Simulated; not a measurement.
## FeS2 (Marcasite): does it carry moments?

Aim: find out whether FeS2 (Marcasite) keeps magnetic moments.

Calculated with an electronic-structure code; PBE with U = 4.05 eV on Fe d, ortho-atomic projectors; plane waves, U on orthogonalised atomic orbitals unless named otherwise, collinear spin, no spin–orbit coupling.

Report form: the programs' logs are mostly left out.

The database entry behind the starting cell differs from later determinations by our own check (an axis about 0.6 % short against later determinations), so it need not match the best structure at ambient conditions.

In doubt: warnings of the run leave room for a lower electronic state (steps 4, 5), so energies may not be the lowest and differences between runs may mislead.

## (1) Starting point

It takes space group Pnnm (No. 58, orthorhombic). Conventional cell: a = 4.440 Å, b = 5.390 Å, c = 3.370 Å, α = 90.00°, β = 90.00°, γ = 90.00°. Nearest to Fe lie 6 S at 2.21 to 2.24 Å. S has 3 Fe at 2.21 to 2.24 Å and 1 S at 2.25 Å nearest. Farther neighbours and most contacts between anions are not listed.

## (2) Probe run

One run in the crystal's own cell, under PBE with U = 4.05 eV on Fe d, ortho-atomic projectors, shows which elements keep a moment. Transition or f elements with 0.3 μB or more enter the spin model; moments induced on other atoms do not.

The input, input.yaml:

```yaml
crystal:
  lattice:
    - [4.44, 0.0, 0.0]
    - [0.0, 5.39, 0.0]
    - [0.0, 0.0, 3.37]
  atoms:
    - { symbol: Fe, position: [0.0, 0.0, 0.0], spin: 4.0 }
    - { symbol: Fe, position: [0.5, 0.5, 0.5], spin: 4.0 }
    - { symbol: S, position: [0.203, 0.375, 0.0] }
    - { symbol: S, position: [0.297, 0.875, 0.5] }
    - { symbol: S, position: [0.797, 0.625, 0.0] }
    - { symbol: S, position: [0.703, 0.125, 0.5] }
magnetization:
  spin_polarized: true
kpoints:
  mp_grid: { grid: [6, 5, 8] }
hamiltonian:
  xc: pbe
  hubbard:
    sites: [{ species: Fe, l: d, u_eff: 4.05 }]
    projectors: ortho-atomic
scf:
  occupations: { method: fermi_dirac, width: 0.05 }
output:
  eigenvalues: true
```

Command:

```
$ dft run input.yaml --threads 8 --pin off --max-ram 14336MiB --backend cpu --events-out ev --progress --plain --runs-dir out
```

It took 2.1 min on 8 threads of Arm Neoverse V2, shared host; peak memory 1.6 GiB.

No atom keeps a moment above 0.05 μB.

The run ends non-magnetic; no element reaches 0.3 μB.

## (3) Parallel+ start

The parallel start is run again with a narrower occupation width, which is kinder to small moments.

input.yaml: that of step 2 with these lines changed.

```diff
@@ -22,3 +22,3 @@
 scf:
-  occupations: { method: fermi_dirac, width: 0.05 }
+  occupations: { method: fermi_dirac, width: 0.04 }
 output:
```

Elapsed: 1.9 min, on 8 threads; peak memory 1.6 GiB.

No atom keeps a moment above 0.05 μB.

The run ends non-magnetic.

## (4) Compensated +− start

Some crystals lose a parallel moment but keep an opposed one, so this pattern is tried.

input.yaml: that of step 3 with these lines changed.

```diff
@@ -7,3 +7,3 @@
     - { symbol: Fe, position: [0.0, 0.0, 0.0], spin: 4.0 }
-    - { symbol: Fe, position: [0.5, 0.5, 0.5], spin: 4.0 }
+    - { symbol: Fe, position: [0.5, 0.5, 0.5], spin: -4.0 }
     - { symbol: S, position: [0.203, 0.375, 0.0] }
@@ -25 +25,5 @@
   eigenvalues: true
+  write_density: true
+  write_potential: true
+  elf: true
+  volumetric_format: npy
```

Run time: 1.9 min. Hardware: 8 threads; peak memory 1.7 GiB; 14 min of CPU time.

Spin moment in the sphere by atom:

```tsv
atom	spin moment in the sphere (μB)
Fe1	1.98
Fe2	-1.98
S3	-0.02
S4	0.02
S5	-0.02
S6	0.02
```

The run ends antiferromagnetic.

## (5) Compensated q=(1/2,0,0) +−+− start

The input, input.yaml:

```yaml
crystal:
  lattice:
    - [8.88, 0.0, 0.0]
    - [0.0, 5.39, 0.0]
    - [0.0, 0.0, 3.37]
  atoms:
    - { symbol: Fe, position: [0.0, 0.0, 0.0], spin: 4.0 }
    - { symbol: Fe, position: [0.5, 0.0, 0.0], spin: -4.0 }
    - { symbol: Fe, position: [0.25, 0.5, 0.5], spin: 4.0 }
    - { symbol: Fe, position: [0.75, 0.5, 0.5], spin: -4.0 }
    - { symbol: S, position: [0.1015, 0.375, 0.0] }
    - { symbol: S, position: [0.6015, 0.375, 0.0] }
    - { symbol: S, position: [0.1485, 0.875, 0.5] }
    - { symbol: S, position: [0.6485, 0.875, 0.5] }
    - { symbol: S, position: [0.3985, 0.625, 0.0] }
    - { symbol: S, position: [0.8985, 0.625, 0.0] }
    - { symbol: S, position: [0.3515, 0.125, 0.5] }
    - { symbol: S, position: [0.8515, 0.125, 0.5] }
magnetization:
  spin_polarized: true
kpoints:
  mp_grid: { grid: [3, 5, 8] }
hamiltonian:
  xc: pbe
  hubbard:
    sites: [{ species: Fe, l: d, u_eff: 4.05 }]
    projectors: ortho-atomic
scf:
  occupations: { method: fermi_dirac, width: 0.04 }
output:
  eigenvalues: true
```

Run time: 4.2 min. Hardware: 8 threads; peak memory 2.9 GiB.

Spin moment in the sphere by atom:

```tsv
atom	spin moment in the sphere (μB)
Fe1	1.92
Fe2	-1.92
Fe3	1.92
Fe4	-1.92
S5	-0.06
S6	0.06
S7	-0.06
S8	0.06
S9	0.03
S10	-0.03
S11	-0.03
S12	0.03
```

The run ends antiferromagnetic.

## (6) Outcome

| Quantity | Value |
| --- | --- |
| start “parallel ++” | non-magnetic, largest moment 0 μB, 0.0 meV an atom |
| start “compensated +−” | antiferromagnetic, largest moment 1.98 μB, 201.5 meV an atom |
| start “compensated q=(1/2,0,0) +−+−” | antiferromagnetic, largest moment 1.92 μB, 202.6 meV an atom |

**Reading.** FeS2 (Marcasite) kept no moment of 0.3 μB in the first parallel run. Of the further starts the lowest ends non-magnetic. Energies are taken at zero occupation width, and those of different cells carry their own mesh errors.

[Logs and program files are shortened in this print: banners, set-up blocks, solver, clock and traceback lines can be left out without a mark of their own.]

[Logs are printed without paths, hosts, clocks, repeated set-up lines and the standing remarks that a program may print on its own settings, such as how far it seeks lower states.]

[Hosts, paths, dates, database ids (printed as entryN), source tags and the programs' standing remarks are cut or masked in the printed files.]

[Where a cell is said to come from a database of computed structures, the database is the Materials Project.]
